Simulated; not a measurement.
# The (110) face of fcc Au (8-atom slab): surface electronic structure, part 2 of 2

Wanted: the bands by layer, the work function or ionisation potential, and valence spectra of the (110) face of fcc Au (8-atom slab). Spin–orbit coupling is left out of the bands unless a step names it.

DFT, PBEsol, plane-wave PAW, scalar-relativistic; PAW set soft_1.

So far, work function, upper face (eV): step 2 (relaxation) 5.07.

## 3. Layer-resolved bands, DOS and potential

The main run: bands along the zone's path, each state's share in the top and middle regions, the DOS and the planar potential.

input.yaml reads:

```yaml
crystal:
  lattice:
    - [4.07, 0.0, 0.0]
    - [0.0, 2.8779245994, 0.0]
    - [0.0, 0.0, 26.072736098]
  atoms:
    - { symbol: Au, position: [1.0, 0.0, 0.6902850752] }
    - { symbol: Au, position: [0.5, 0.5, 0.64168174] }
    - { symbol: Au, position: [1.0, 0.0, 0.5820742888] }
    - { symbol: Au, position: [0.5, 0.5, 0.527595153] }
    - { symbol: Au, position: [1.0, 0.0, 0.472404847] }
    - { symbol: Au, position: [0.5, 0.5, 0.4179257112] }
    - { symbol: Au, position: [1.0, 0.0, 0.35831826] }
    - { symbol: Au, position: [0.5, 0.5, 0.3097149248] }
kpoints:
  mp_grid: { grid: [10, 14, 1] }
scf:
  occupations: { method: fermi_dirac, width: 0.05 }
  n_extra_bands: 10
hamiltonian:
  xc: pbesol
  pseudopotentials: { kind: paw, paw: { folder: soft_1 }, xc_functional: pbe }
output:
  forces: true
  write_potential: true
  volumetric_format: []
  dos:
    projected: true
    de: 0.05
    e_range: [-30, 12]
    method: { smearing: { sigma: 0.15, scheme: gaussian } }
  eigenstates:
    kpoints:
      - [0.5, 0.0, 0.0]
      - [0.45, 0.0, 0.0]
      - [0.4, 0.0, 0.0]
      - [0.35, 0.0, 0.0]
      - [0.3, 0.0, 0.0]
      - [0.25, 0.0, 0.0]
      # [... 40 more points ...]
      - [0.5, 0.07142857, 0.0]
      - [0.5, 0.03571429, 0.0]
    e_range: [-8.0, 4.0]
    unfold:
      supercell_matrix: [[1, 0, 0], [0, 1, 0], [0, 0, 1]]
      layers:
        axis: 3
        edges: [0.156298, 0.388121, 0.421593, 0.578407, 0.611878, 0.843701]
```

On the command line:

```
dft run input.yaml --threads 8 --pin off --max-ram 22528MiB --backend cpu --events-out ev --progress --plain --runs-dir out
```

Numbers of over 12 decimals in the logs are rounded to 6 here.

Output:

```text
[...]
Crystal: 8 atoms, lattice volume = 305.394 Å³
Basis set: ecut = 420 eV, 6003 PW (Γ), exchange–correlation on 60×40×360 points (8 copies of the dense FFT grid, shifted against one another)
Bands: 86, of which v1, the nominal top of the filled ones, is band 76 counted from 1 (75 counted from 0)
Symmetry: 8 space group operations
[...]
k-points: 48 of 140
[...]
SCF iter   1: F=—  HF=-104071.379539 eV  |F-HF|=—  |Δ(HF+E_count)|=         —  Δρ=4.90e-2  dr2=9.03e0  ethr=3.10e-3  ⟨swp⟩=6.8  Hψ=16316  notcnv=0  defer=12
[...]
SCF iter   9: F=-104068.904785 eV  HF=-104068.904785 eV  |F-HF|=1.20e-8  |Δ(HF+E_count)|=   1.23e-7  Δρ=2.41e-6  dr2=3.45e-8  ethr=6.58e-11  ⟨swp⟩=19.7  Hψ=35883  notcnv=0
SCF 1 converged in 9 iterations: F = -104068.904785 eV  dr2 = 3.45e-8
[...]
NSCF: frozen V_eff on 48 k-points
[...]
SCF converged after 9 iterations
Free energy (F): -104068.904785 eV
[...]
Internal energy: -104068.879175 eV  (E = F + TS)
E sigma→0 (E₀):  -104068.891980 eV
Entropy (-TS):   -0.025610 eV (-3.201 meV/atom)
Fermi energy:    6.206496 eV
[...]
--- Forces (eV/Å), atoms counted from 1 ---
  atom   1  Au     0.00000000     0.00000000     0.00786689
  atom   2  Au     0.00000000     0.00000000     0.00390038
  atom   3  Au     0.00000000     0.00000000     0.00120315
  atom   4  Au    -0.00000000     0.00000000     0.19493129
  atom   5  Au    -0.00000000     0.00000000    -0.19493129
  atom   6  Au    -0.00000000     0.00000000    -0.00120315
  atom   7  Au    -0.00000000     0.00000000    -0.00390038
  atom   8  Au     0.00000000     0.00000000    -0.00786689
  max |Σ_I F_I| component: 1.04e-17 eV/Å
--- Band table (eV; the first three rows and the last of 48) ---
  k-point 0: bands = [... 72 lower, 4.3007, 4.6773, 4.7285, 4.7491, 5.7770, 7.4943, 8.0539, 9.5488, ... 6 higher]
  k-point 1: bands = [... 72 lower, 4.3957, 4.5450, 4.7251, 4.7638, 5.8609, 7.6132, 8.4480, 9.6612, ... 6 higher]
  k-point 2: bands = [... 72 lower, 4.2066, 4.5902, 4.7304, 4.8506, 6.1061, 7.9472, 9.3978, 9.9706, ... 6 higher]
  k-point 47: bands = [... 72 lower, 6.1208, 6.1208, 7.8261, 7.8261, 9.3889, 9.3889, 9.5446, 9.5446, ... 6 higher]
```

The job ended after 24 s (8 threads of Arm Neoverse V1, shared host; peak memory 1.9 GiB; 3.1 min of CPU time).

Reading the cycles: dr2 is the Hartree energy of the density residual (eV), the measure of convergence; HF is the Harris–Foulkes estimate of the energy, which meets the free energy F at convergence.

This step gave:

- free energy: -104068.9048 eV
- energy at zero smearing: -104068.8920 eV
- smearing term TS: 0.02561 eV
- Fermi energy: 6.206 eV
- zero of energy: Fermi level
- share of occupied states in no projected shell: 0.0138 of the occupied states in the window
- DOS at the Fermi level: 2.946 states/eV/cell
- work function, upper face: 5.111 eV
- work function, lower face: 5.111 eV

A(k,E), total over k along the path and E. Zero: Fermi level.

Ten even steps from '0' (0.2 eV⁻¹) to '9' (12.8 eV⁻¹), each cell a mean:
```
011100000000010010100010100100
110111110000011211012111010012
000001000000001121110011001000
000000000000002322100011100100
011000000000002332111101110110
111111111000002111111110212011
110000000000111000000011121211
121111111222231111111101212221
766544443344677766677742123357
986555555567887776555576445689
456555555666666666542236544554
456777777767655554445555556544
655655666666543344544444687666
778777765564211124554445567767
888877765554333345577678877888
765666666543444544457888998777
233223345565544444455566665422
221122234555555433335555433322
233433334445456665653333343222
123333332112455556421111224421
532111111111222211122221111455
221111110011000000000000000012
```
Columns: k along the path (Å⁻¹) from 0 to 3.73; rows upwards: E (eV) from -7.7 to 2.13.

A(k,E), top over k along the path and E. Zero: Fermi level.

Ten even steps from '0' (0.06 eV⁻¹) to '9' (3.38 eV⁻¹), each cell a mean:
```
012110000000011010100010100210
210111110000012211112211010023
100000000000001121110011001000
000000000000002322100011100100
012000000100002321111001110110
111111111000012000011110211011
211100000000121000000011121212
222222222222231111111101212222
987655554345777766678852123369
886555557789888887544477545799
345555555666666667642236654643
446677787667655554455655756544
665765555655432233455554698666
788888876553211113454445566777
776666665554333334456678877777
544444567644555544456888886555
122222224577644455555444444321
111222223444455433333333333321
444433333222345565442222233234
222222211011232223211110112321
321100001111100000001110000133
111111110010000000000000000000
```
Columns: k along the path (Å⁻¹) from 0 to 3.73; rows upwards: E (eV) from -7.7 to 2.13.

A(k,E), middle over k along the path and E. Zero: Fermi level.

Ten even steps from '0' (0.06 eV⁻¹) to '9' (4.95 eV⁻¹), each cell a mean:
```
000100100000010010100010100000
000011100000011101001100010000
000001000000011011100001001000
000000000000002211000000100100
000000000000002332211101010000
000110000000002211111110112011
100000000000111000000011011211
111101111111121111111001211221
433333333333466655655431122234
975444443335776664345665333479
456544444565555554432235433454
445676557767655544233334344544
444445776556543344433333455654
567655444564211124643334566555
889987665554322235576666767788
776787665432233343457777998888
233223455433333333245577666422
221112224665455422246666522223
112333334567545565653222342111
123444433223576689621112246311
532111111111333321233333212676
421111110001100000000000000023
```
Columns: k along the path (Å⁻¹) from 0 to 3.73; rows upwards: E (eV) from -7.7 to 2.13.

Peaks of A(k,E) at the labelled points: for each region the eleven nearest the zero at most, each over 6 % of that point's highest, and the highest may be left out; weight and spread sum the levels within three half widths or 0.3 eV, so near peaks share levels. Peaks of the spectral function, the first 40 of 121 rows:

| point | weight on | E (eV) | A (1/eV) | weight near the peak | rms spread of levels (eV) |
| --- | --- | --- | --- | --- | --- |
| X | total | -7.24 | 9.421 | 6 | 0.128 |
| X | total | -6.24 | 5.104 | 2 | 0 |
| X | total | -5.6 | 5.323 | 2 | 0 |
| X | total | -4.56 | 13.5 | 10 | 0.199 |
| X | total | -4.12 | 9.604 | 12 | 0.315 |
| X | total | -3.86 | 9.81 | 10 | 0.282 |
| X | total | -3.24 | 7.46 | 6 | 0.243 |
| X | total | -2.92 | 6.714 | 4 | 0.158 |
| X | total | -2.04 | 14.69 | 12 | 0.208 |
| X | total | -0.6 | 4.778 | 2 | 0 |
| X | total | 1.42 | 4.37 | 2 | 0 |
| X | top | -5.6 | 0.869 | 0.271 | 0 |
| X | top | -4.88 | 1.873 | 1.482 | 0.164 |
| X | top | -4.56 | 2.561 | 2.027 | 0.227 |
| X | top | -4.28 | 2.475 | 2.648 | 0.279 |
| X | top | -4.1 | 2.566 | 2.512 | 0.254 |
| X | top | -3.84 | 2.891 | 2.404 | 0.217 |
| X | top | -3.24 | 2.066 | 1.589 | 0.234 |
| X | top | -2.92 | 1.503 | 0.976 | 0.156 |
| X | top | -1.78 | 4.376 | 3.612 | 0.186 |
| X | top | -0.6 | 1.36 | 0.566 | 0 |
| X | top | 1.42 | 1.801 | 0.833 | 0 |
| X | middle | -7.26 | 5.509 | 2.881 | 0.086 |
| X | middle | -6.22 | 0.63 | 0.124 | 0 |
| X | middle | -5.6 | 2.523 | 1.028 | 0 |
| X | middle | -4.58 | 6.096 | 4.235 | 0.164 |
| X | middle | -3.74 | 3.047 | 2.261 | 0.212 |
| X | middle | -3.22 | 2.211 | 1.914 | 0.253 |
| X | middle | -2.92 | 2.499 | 1.315 | 0.155 |
| X | middle | -2.08 | 6.014 | 4.13 | 0.167 |
| X | middle | -0.6 | 1.394 | 0.584 | 0 |
| X | middle | 1.42 | 0.427 | 0.182 | 0 |
| Γ | total | -4.52 | 11.79 | 9 | 0.217 |
| Γ | total | -3.86 | 10.83 | 8 | 0.233 |
| Γ | total | -3.26 | 8.771 | 9 | 0.278 |
| Γ | total | -2.88 | 9.777 | 8 | 0.226 |
| Γ | total | -1.94 | 8.332 | 5 | 0.214 |
| Γ | total | -1.5 | 7.336 | 6 | 0.221 |
| Γ | total | -0.44 | 2.499 | 1 | 0 |
| Γ | total | 1.3 | 2.388 | 1 | 0 |

The DOS has structure finer than the step of the table below, so its rows give means over 0.5 eV, whole bins alone (the curve runs from -11.4 to 3.88 eV). Peaks (eV: height): total -6.22: 13.1, -4.22: 20.8, -3.52: 16.9, -1.93: 21.7; Au 5d -4.22: 19.6, -1.93: 21.1; Au 6s -7.12: 2.20, -0.33: 1.43, 1.38: 1.69, 3.67: 1.59; Au 6p* -0.03: 0.680, 1.38: 1.24, 2.58: 1.48, 3.67: 1.51.

* holds the states left over by the projection beside any projected weight of its own. Table of DOS by E, zero at the Fermi level; means over each step; values in states/eV/cell:

| E (eV) | total | Au 5d | Au 6s | Au 6p* |
| --- | --- | --- | --- | --- |
| -10.5 | 0 | 0 | 0 | 0 |
| -10.0 | 0.00476 | 0 | 0.00471 | 2.9e-5 |
| -9.5 | 0.258 | 0.00131 | 0.254 | 0.00189 |
| -9.0 | 0.414 | 0.00595 | 0.404 | 0.00420 |
| -8.5 | 0.850 | 0.0352 | 0.803 | 0.0114 |
| -8.0 | 1.05 | 0.101 | 0.934 | 0.0158 |
| -7.5 | 1.95 | 0.512 | 1.41 | 0.0279 |
| -7.0 | 5.09 | 2.97 | 2.08 | 0.0453 |
| -6.5 | 9.84 | 7.78 | 1.99 | 0.0721 |
| -6.0 | 12.2 | 10.7 | 1.36 | 0.105 |
| -5.5 | 11.4 | 10.6 | 0.687 | 0.138 |
| -5.0 | 16.5 | 15.6 | 0.681 | 0.204 |
| -4.5 | 18.6 | 17.6 | 0.781 | 0.270 |
| -4.0 | 16.0 | 15.1 | 0.669 | 0.284 |
| -3.5 | 15.8 | 14.9 | 0.594 | 0.254 |
| -3.0 | 16.1 | 15.4 | 0.480 | 0.184 |
| -2.5 | 15.2 | 14.6 | 0.408 | 0.147 |
| -2.0 | 19.9 | 19.4 | 0.450 | 0.124 |
| -1.5 | 8.61 | 7.73 | 0.777 | 0.108 |
| -1.0 | 2.60 | 1.49 | 0.951 | 0.158 |
| -0.5 | 2.17 | 0.887 | 1.01 | 0.275 |
| 0.0 | 2.64 | 0.854 | 1.25 | 0.539 |
| 0.5 | 2.19 | 0.594 | 1.07 | 0.520 |
| 1.0 | 2.16 | 0.469 | 1.14 | 0.558 |
| 1.5 | 3.13 | 0.498 | 1.54 | 1.09 |
| 2.0 | 2.62 | 0.319 | 1.24 | 1.06 |
| 2.5 | 2.61 | 0.265 | 1.19 | 1.15 |
| 3.0 | 2.09 | 0.183 | 0.966 | 0.942 |
| 3.5 | 2.84 | 0.218 | 1.32 | 1.30 |

This run's widths, added to any smearing of the DOS itself: Gaussian 0.6 eV, Lorentzian 0.1 eV plus 0.03 an eV of depth. Table of intensity by binding energy, zero at the Fermi level; values in % of the maximum within 13 eV:

| binding energy (eV) | 21.2 eV | 40.8 eV | 250 eV | 1486.7 eV | 9251.7 eV |
| --- | --- | --- | --- | --- | --- |
| -1.0 | 0.838 | 0.783 | 0.867 | 0.874 | 0.922 |
| -0.5 | 1.38 | 1.26 | 1.54 | 1.47 | 1.67 |
| 0.0 | 4.25 | 3.64 | 5.55 | 4.79 | 6.18 |
| 0.5 | 7.74 | 6.89 | 9.78 | 8.53 | 10.5 |
| 1.0 | 15.5 | 14.6 | 17.3 | 16.2 | 18.0 |
| 1.5 | 53.7 | 52.9 | 54.8 | 54.1 | 55.1 |
| 2.0 | 98.7 | 98.5 | 98.7 | 98.7 | 98.8 |
| 2.5 | 91.2 | 90.5 | 91.0 | 91.7 | 92.0 |
| 3.0 | 89.1 | 87.5 | 89.0 | 90.3 | 91.0 |
| 3.5 | 86.9 | 85.1 | 86.9 | 88.1 | 88.9 |
| 4.0 | 87.0 | 80.9 | 86.2 | 90.5 | 92.5 |
| 4.5 | 88.8 | 77.5 | 87.1 | 95.4 | 98.7 |
| 5.0 | 78.1 | 67.3 | 76.8 | 84.0 | 86.9 |
| 5.5 | 59.0 | 47.5 | 58.1 | 65.2 | 68.5 |
| 6.0 | 48.3 | 35.0 | 48.0 | 56.1 | 61.0 |
| 6.5 | 33.6 | 22.0 | 33.9 | 41.1 | 46.9 |
| 7.0 | 16.1 | 9.95 | 17.5 | 20.6 | 25.4 |
| 7.5 | 6.22 | 4.04 | 7.99 | 8.13 | 11.2 |
| 8.0 | 2.67 | 1.88 | 4.05 | 3.56 | 5.58 |
| 8.5 | 1.54 | 1.12 | 2.56 | 2.09 | 3.54 |
| 9.0 | 1.01 | 0.759 | 1.62 | 1.35 | 2.30 |
| 9.5 | 0.727 | 0.563 | 1.05 | 0.936 | 1.48 |
| 10.0 | 0.554 | 0.443 | 0.666 | 0.660 | 0.867 |
| 10.5 | 0.446 | 0.363 | 0.488 | 0.511 | 0.604 |
| 11.0 | 0.371 | 0.304 | 0.395 | 0.419 | 0.480 |

Maxima picked by a test of local sharpness, so broad peaks and shoulders can be missing; peaks within 0.45 eV of a curve's cut are left out. Valence peaks, by row:

| photon energy (eV) | binding energy (eV) | height (% of the maximum within 13 eV) | main shell | its share (%) |
| --- | --- | --- | --- | --- |
| 21.2 | 4.3 | 90.35 | Au 5d | 99.76 |
| 21.2 | 3.1 | 89.29 | Au 5d | 99.82 |
| 21.2 | 2.1 | 100 | Au 5d | 99.88 |
| 40.8 | 3.15 | 87.8 | Au 5d | 99.97 |
| 40.8 | 2.1 | 100 | Au 5d | 99.98 |
| 250 | 4.3 | 88.86 | Au 5d | 97.9 |
| 250 | 3.15 | 89.2 | Au 5d | 98.42 |
| 250 | 2.1 | 100 | Au 5d | 98.79 |
| 1487 | 4.35 | 96.42 | Au 5d | 99.41 |
| 1487 | 3.1 | 90.41 | Au 5d | 99.56 |
| 1487 | 2.1 | 100 | Au 5d | 99.65 |
| 9252 | 4.4 | 99.5 | Au 5d | 97.84 |
| 9252 | 3.1 | 91.08 | Au 5d | 98.37 |
| 9252 | 2.1 | 100 | Au 5d | 98.7 |

The planar mean, electrostatic potential oscillates, so the rows of the table below give means over windows of 1.45 Å about each position, cut where the curve ends. Its maxima inside the range that stand out by 2 % of the span (Å: eV): 10.1: -5.73, 11.6: -7.81, 13.0: -7.56, 14.5: -7.81, 15.9: -5.73. Its minima: 8.7: -9.87, 11.0: -9.24, 12.3: -9.46, 13.8: -9.46, 15.1: -9.24, 17.4: -9.87.

From the Fermi level. The planar mean, electrostatic potential by z; means over each step:

z (Å), planar mean, electrostatic potential (eV) and a bar from the least value:
```
     0.72       5.11 ##############################
     2.17       5.11 ##############################
     3.62       5.11 ##############################
     5.07       5.09 ##############################
     6.52       4.08 ############################
     7.97      -7.03 ###
     9.42      -8.51 
    10.87      -8.07 #
    12.32      -8.53 
    13.77      -8.53 
    15.22      -8.04 #
    16.67      -8.58 
    18.12      -6.82 ####
    19.57       4.15 ############################
    21.02       5.09 ##############################
    22.47       5.11 ##############################
    23.92       5.11 ##############################
    25.37       5.11 ##############################
```

Shapes are the site's partial DOS without matrix elements, which overweights lines from ligand s bands. The intensity, Au L-beta5 by emission energy less the core level's binding energy, zero at the Fermi level; read off at these points:

emission energy less the core level's binding energy (eV), intensity, Au L-beta5 (% of the unpolarised maximum) and a bar from the least value:
```
   -11.00       18.3 
   -10.50       20.9 #
   -10.00       24.2 ##
    -9.50       28.1 ####
    -9.00       32.8 #####
    -8.50       38.5 #######
    -8.00       45.2 ##########
    -7.50       52.9 #############
    -7.00       61.4 ################
    -6.50       70.2 ###################
    -6.00       78.8 ######################
    -5.50       86.6 #########################
    -5.00       93.0 ###########################
    -4.50       97.5 #############################
    -4.00       99.7 ##############################
    -3.72      100.0 ##############################
    -3.50       99.6 ##############################
    -3.00       97.1 #############################
    -2.50       92.2 ###########################
    -2.00       85.1 #########################
    -1.50       76.5 #####################
    -1.00       67.1 ##################
    -0.50       57.9 ###############
     0.00       49.3 ###########
     0.50       41.8 #########
     1.00       35.4 ######
```

Sums over each group's atoms; left-over states aren't shared out by site. Site centres, by row:

| group | element | shell | occupied states | centre of occupied part (eV) | centre up to the window's top (eV) |
| --- | --- | --- | --- | --- | --- |
| layer 1 | Au | 6s | 1.127 | -4.017 | -2.006 |
| layer 1 | Au | 5d | 9.77 | -3.428 | -3.347 |
| layer 2 | Au | 6s | 1.081 | -5.216 | -2.741 |
| layer 2 | Au | 5d | 9.733 | -3.917 | -3.812 |
| layer 3 | Au | 6s | 1.068 | -5.526 | -2.831 |
| layer 3 | Au | 5d | 9.733 | -4.048 | -3.943 |
| middle | Au | 6s | 2.143 | -5.564 | -2.927 |
| middle | Au | 5d | 19.45 | -4.096 | -3.988 |
| other layers | Au | 6s | 3.276 | -4.904 | -2.517 |
| other layers | Au | 5d | 29.24 | -3.797 | -3.701 |

Shapes are the site's partial DOS without matrix elements, which overweights lines from ligand s bands. Emission peaks, by row:

| line | energy (eV) | height (%) |
| --- | --- | --- |
| Au L-beta5 | -3.75 | 100 |

The spectra weight each projected shell by its atomic cross section (Dirac–Hartree–Slater) and angular factor, for unpolarised light with the analyser at 54.7° from the beam. Broadening, on top of any smearing of the DOS itself: a Gaussian of 0.6 eV and a Lorentzian of 0.1 eV plus 0.03 times the binding energy (full widths), Fermi edge at 300 K. Each atom is damped by exp[−depth/(λ cos θ)], θ = 75° from the normal, λ from the universal curve. Curves are cut 10 eV under the photon energy, above any shell that the free atom's threshold puts out of reach, or at the lower edge of the window: 11.2 eV at 21.2 eV, 11.4 eV at 40.8 eV, 11.4 eV at 250 eV, 11.4 eV at 1486.7 eV and 11.4 eV at 9251.7 eV. A star in tables and legends marks shells that hold the states left over by the projection (1.4 % of the filled ones), a stand-in for orbitals that the files don't project on. Dipole terms alone, which is rough above 3 keV; no background, satellites or final-state effects.

How the area divides among the shells (%):

| shell | 21.2 eV | 40.8 eV | 250 eV | 1486.7 eV | 9251.7 eV |
| --- | --- | --- | --- | --- | --- |
| Au 6s | 0.3 | 0.0 | 4.2 | 1.2 | 4.6 |
| Au 5d | 99.6 | 99.9 | 95.6 | 98.7 | 95.2 |

Cross sections used, in Mb an electron:

| shell | 21.2 eV | 40.8 eV | 250 eV | 1486.7 eV | 9251.7 eV |
| --- | --- | --- | --- | --- | --- |
| Au 6s | 0.081 | 0.013 | 0.0034 | 2.8e-4 | 1.1e-5 |
| Au 5d | 3.0 | 3.4 | 0.0086 | 0.0024 | 2.6e-5 |

Regions along c: top from 16.0 to 22.0 Å, middle from 11.0 to 15.1 Å.

States with weight above 0.08 nearest the zero at X of the zone, within the window kept, -8.0 to 2.1 eV (levels that the program groups as degenerate share a row):

| E (eV) | weight, total | weight, top | weight, middle |
| --- | --- | --- | --- |
| -2.91 | 2.00 | 0.40 | 0.80 |
| -2.34 | 2.00 | 0.22 | 1.02 |
| -2.16 | 2.00 | 0.43 | 0.95 |
| -2.05 | 2.00 | 0.22 | 1.35 |
| -2.00 | 2.00 | 0.65 | 0.45 |
| -1.83 | 2.00 | 0.92 | 0.12 |
| -1.71 | 2.00 | 0.75 | 0.24 |
| -1.59 | 2.00 | 0.65 | 0.51 |
| -0.60 | 2.00 | 0.57 | 0.58 |
| 1.42 | 2.00 | 0.83 | 0.18 |

States with weight above 0.08 nearest the zero at Y of the zone, within the window kept, -8.0 to 2.1 eV (levels that the program groups as degenerate share a row):

| E (eV) | weight, total | weight, top | weight, middle |
| --- | --- | --- | --- |
| -2.25 | 2.00 | 0.53 | 0.82 |
| -2.21 | 2.00 | 0.62 | 0.58 |
| -1.90 | 2.00 | 0.48 | 0.65 |
| -1.81 | 2.00 | 0.79 | 0.24 |
| -1.70 | 2.00 | 0.40 | 0.77 |
| -1.56 | 2.00 | 0.45 | 0.76 |
| -0.07 | 2.00 | 0.19 | 1.27 |
| 0.26 | 2.00 | 0.55 | 0.46 |
| 0.63 | 2.00 | 0.69 | 0.54 |
| 1.39 | 2.00 | 0.64 | 0.46 |

States with weight above 0.08 nearest the zero at S of the zone, within the window kept, -8.0 to 2.1 eV (levels that the program groups as degenerate share a row):

| E (eV) | weight, total | weight, top | weight, middle |
| --- | --- | --- | --- |
| -3.28 | 2.00 | 0.68 | 0.47 |
| -3.19 | 2.00 | 0.65 | 0.61 |
| -2.98 | 2.00 | 0.54 | 0.44 |
| -2.27 | 2.00 | 0.50 | 0.72 |
| -1.94 | 2.00 | 0.08 | 1.54 |
| -1.80 | 2.00 | 0.61 | 0.43 |
| -1.70 | 2.00 | 0.75 | 0.23 |
| -1.58 | 2.00 | 0.67 | 0.44 |
| -0.09 | 2.00 | 0.45 | 0.79 |
| 1.62 | 2.00 | 0.62 | 0.48 |

The largest force component on a free atom is 0.008 eV/Å, so the atoms are at rest for these settings too. The work function differs by 0.04 eV from that of the relaxation's coarser mesh, a measure of the mesh error. At the Fermi level the DOS is 2.95 states/eV a cell.

## 4. Results

```json
{
 "work function": "5.11 eV",
 "Au 5d centre of the filled part above −10 eV, from the plotted curve, middle": "-4.10 eV",
 "Au 5d centre of the filled part above −10 eV, from the plotted curve, layer 1": "-3.43 eV",
 "Au 5d centre of the filled part above −10 eV, from the plotted curve, layer 3": "-4.05 eV"
}
```

The Fermi level of the (110) face of fcc Au (8-atom slab) lies 5.11 eV below the vacuum. Only the strongest levels a point were stored, too few to count surface states. At 21.2 eV the valence spectrum has its highest listed peaks within 10.8 eV at 2.1 eV (Au 5d), 3.1 eV (Au 5d) and 4.3 eV (Au 5d). At 1486.7 eV the valence spectrum has its highest listed peaks within 11 eV at 2.1 eV (Au 5d), 3.1 eV (Au 5d) and 4.3 eV (Au 5d). The shell named is the one with most of the intensity, cross sections included, not always the one with most states there. Small or evenly spaced maxima in the DOS and spectra can be ripples of the k-mesh or the slab's few quantum-well levels. Spin–orbit coupling is left out, which matters for the heavy atoms here. The slab's own atoms span 9.9 Å, so bulk bands appear as a few quantum-well levels, and states of the two faces can mix.

[Logs are printed without paths, hosts, clocks, repeated set-up lines and the standing remarks that a program may print on its own settings, such as how far it seeks lower states.]

[Hosts, paths, dates, database ids (printed as entryN), source tags and the programs' standing remarks are cut or masked in the printed files.]

[Maps of the electrostatic potential energy from the program leave out the sawtooth potential of an applied field or a dipole correction, so their vacuum need not be flat; work functions include it.]
